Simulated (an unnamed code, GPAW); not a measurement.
# Accuracy in the optics of LiTaO2 (model structure), part 2 of 2

Aim: to see which settings the spectrum of LiTaO2 (model structure) depends on. The structure is a model built here, which may or may not match a known phase. It was built so: All S replaced by O and V replaced by Ta in the P-3m1 structure of LiVS2. The cell is first relaxed with the unnamed code.

GPAW 26.7.0; DFT, revPBE, plane-wave PAW (GPAW data sets), scalar-relativistic, RPA, optical limit.

So far. Step 3 (Ground state): There are states at the Fermi level within the smearing, so the occupations stay smeared and the carriers get a Drude term.

## 8. Another setting tried

In this try the input is made faulty on purpose, to show what that does.

df.py reads:

```python
from gpaw.response.df import DielectricFunction

df = DielectricFunction('full.gpw', frequencies={'type': 'nonlinear', 'domega0': 0.03, 'omega2': 8},
                        ecut=80,
                        eta=0.1,
                        nbands=35,
                        rate=0.1,
                        txt='df.txt')
for direction in ['w']:
    df.get_dielectric_function(xc='RPA', direction=direction, filename=f'df_{direction}.csv')
```

The run is started by

```sh
$ OMP_NUM_THREADS=1 python df.py
```

Numbers of over 12 decimals in the logs are rounded to 6 here.

What it wrote:

```text
Using integrator: PointIntegrator
NonLinearFrequencyDescriptor(from 0.000 to 100.485 eV, 541 points)
Nonperiodic BCs:  [False False False]
Using integrator: PointIntegrator
NonLinearFrequencyDescriptor(from 0.000 to 100.485 eV, 541 points)
Nonperiodic BCs:  [False False False]
Using integrator: PointIntegrator

Calculating chi0 body with:
    Ground state adapter containing:
    Number of spins: 1
    Number of kpoints: 1944
    Number of irreducible kpoints: 524
    Number of completely occupied states: 12
    Number of partially occupied states: 14

    Linear response parametrization:
    q_c: [0.0, 0.0, 0.0]
    Number of frequency points: 541
    Planewave cutoff: 80.0
    Number of bands: 35
    Number of planewaves: 69
    Broadening (eta): 0.1

Integrating chi0 body.

Symmetries of q_c:
    Direct symmetries (Uq -> q): 4
    Indirect symmetries (TUq -> q): 0
In total 4 allowed symmetries.

524 groups of equivalent kpoints. 73.045267% reduction.

Integral kind: spectral function

Calculating chi0 optical extensions with:
    Ground state adapter containing:
    Number of spins: 1
    Number of kpoints: 1944
    Number of irreducible kpoints: 524
    Number of completely occupied states: 12
    Number of partially occupied states: 14

    Linear response parametrization:
    Number of frequency points: 541
    Planewave cutoff: 80.0
    Number of bands: 35
    Number of planewaves: 69
    Broadening (eta): 0.1
Integrating chi0 head and wings.

Symmetries of q_c:
    Direct symmetries (Uq -> q): 4
    Indirect symmetries (TUq -> q): 0
In total 4 allowed symmetries.

524 groups of equivalent kpoints. 73.045267% reduction.

Integral kind: spectral function wings

Calculating drude chi0 with:
    Number of frequency points:541
    Plasma frequency decay rate: 0.1 eV

    Ground state adapter containing:
    Number of spins: 1
    Number of kpoints: 1944
    Number of irreducible kpoints: 524
    Number of completely occupied states: 12
    Number of partially occupied states: 14

Symmetries of q_c:
    Direct symmetries (Uq -> q): 4
    Indirect symmetries (TUq -> q): 0
In total 4 allowed symmetries.

524 groups of equivalent kpoints. 73.045267% reduction.

Integral kind: intraband
Plasma frequency:
[[3.87+0.j 0.  +0.j 0.  +0.j]
 [0.  +0.j 3.87+0.j 0.01+0.j]
 [0.  +0.j 0.01+0.j 0.8 +0.j]]

--- standard output ---
[traceback left out]
KeyError: 'w'
```

The run ended with an error.

The fault put into the input: a direction that is no axis.

The base run's input doesn't have this fault.

## 9. Fewer bands

How many empty bands does the window need?

df.py, as its differences from that of step 8:

```diff
@@ -5,6 +5,6 @@
                         eta=0.1,
-                        nbands=35,
+                        nbands=20,
                         rate=0.1,
                         txt='df.txt')
-for direction in ['w']:
+for direction in ['x']:
     df.get_dielectric_function(xc='RPA', direction=direction, filename=f'df_{direction}.csv')
```

The run is started by

```sh
$ OMP_NUM_THREADS=1 python df.py
```

What it wrote:

```text
Using integrator: PointIntegrator
NonLinearFrequencyDescriptor(from 0.000 to 81.130 eV, 521 points)
Nonperiodic BCs:  [False False False]
Using integrator: PointIntegrator
NonLinearFrequencyDescriptor(from 0.000 to 81.130 eV, 521 points)
Nonperiodic BCs:  [False False False]
Using integrator: PointIntegrator

Calculating chi0 body with:
    Ground state adapter containing:
    Number of spins: 1
    Number of kpoints: 1944
    Number of irreducible kpoints: 524
    Number of completely occupied states: 12
    Number of partially occupied states: 14

[...]
Integral kind: spectral function wings

Calculating drude chi0 with:
    Number of frequency points:521
    Plasma frequency decay rate: 0.1 eV

    Ground state adapter containing:
    Number of spins: 1
    Number of kpoints: 1944
    Number of irreducible kpoints: 524
    Number of completely occupied states: 12
    Number of partially occupied states: 14

Symmetries of q_c:
    Direct symmetries (Uq -> q): 4
    Indirect symmetries (TUq -> q): 0
In total 4 allowed symmetries.

524 groups of equivalent kpoints. 73.045267% reduction.

Integral kind: intraband
Plasma frequency:
[[3.87+0.j 0.  +0.j 0.  +0.j]
 [0.  +0.j 3.87+0.j 0.01+0.j]
 [0.  +0.j 0.01+0.j 0.8 +0.j]]
```

This step gave:

| Quantity | Value |
| --- | --- |
| centre of weight of the strongest loss peak in the window | 3.181 eV |

The runs together. Table of Im ε by photon energy; read off at these points:

| photon energy (eV) | base run | fewer bands |
| --- | --- | --- |
| 1 | 33.8 | 33.8 |
| 2 | 4.04 | 4.04 |
| 3 | 0.927 | 0.926 |
| 4 | 1.90 | 1.92 |
| 5 | 1.38 | 1.40 |
| 6 | 1.89 | 1.89 |
| 7 | 4.46 | 4.45 |
| 8 | 6.31 | 6.32 |
| 9 | 5.69 | 5.73 |
| 10 | 4.30 | 4.39 |
| 11 | 1.79 | 1.83 |
| 12 | 1.61 | 1.59 |
| 13 | 1.01 | - |
| 14 | 1.14 | - |
| 15 | 1.54 | - |
| 16 | 1.62 | - |
| 17 | 1.33 | - |
| 18 | 1.29 | - |
| 19 | 1.33 | - |

The Im ε (base run) has a distinct peak at 8.09 eV. 

## 10. Results

The carriers' damping of 0.1 eV is typed, not computed; it shapes the response at the lowest energies. The run has no spin polarisation; magnetic order or correlation, untested here, could change the spectrum. Spin-orbit coupling is left out although heavy atoms are present. In this version of GPAW the matrix elements of the optical limit are incomplete, which can lower ε − 1 by up to a tenth where first-row anions or d states rule, and shift it by more in d metals. GPAW's carrier term has the form −ωp²/(ω + i·rate)², which damps like twice the rate and fails at low energy, so the curves leave the lowest energies out. In the base run the sum runs over mesh points 0.19 Å⁻¹ apart with no interpolation, so peaks are partly noise of the mesh, and the Drude plasma energy, a sum over the Fermi surface, isn't converged.

[Machine, clock and banner lines and Python warnings are left out of the logs.]

[Logs are printed without paths, hosts, clocks, repeated set-up lines and the standing remarks that a program may print on its own settings, such as how far it seeks lower states.]

[Hosts, paths, dates, database ids (printed as entryN), source tags and the programs' standing remarks are cut or masked in the printed files.]
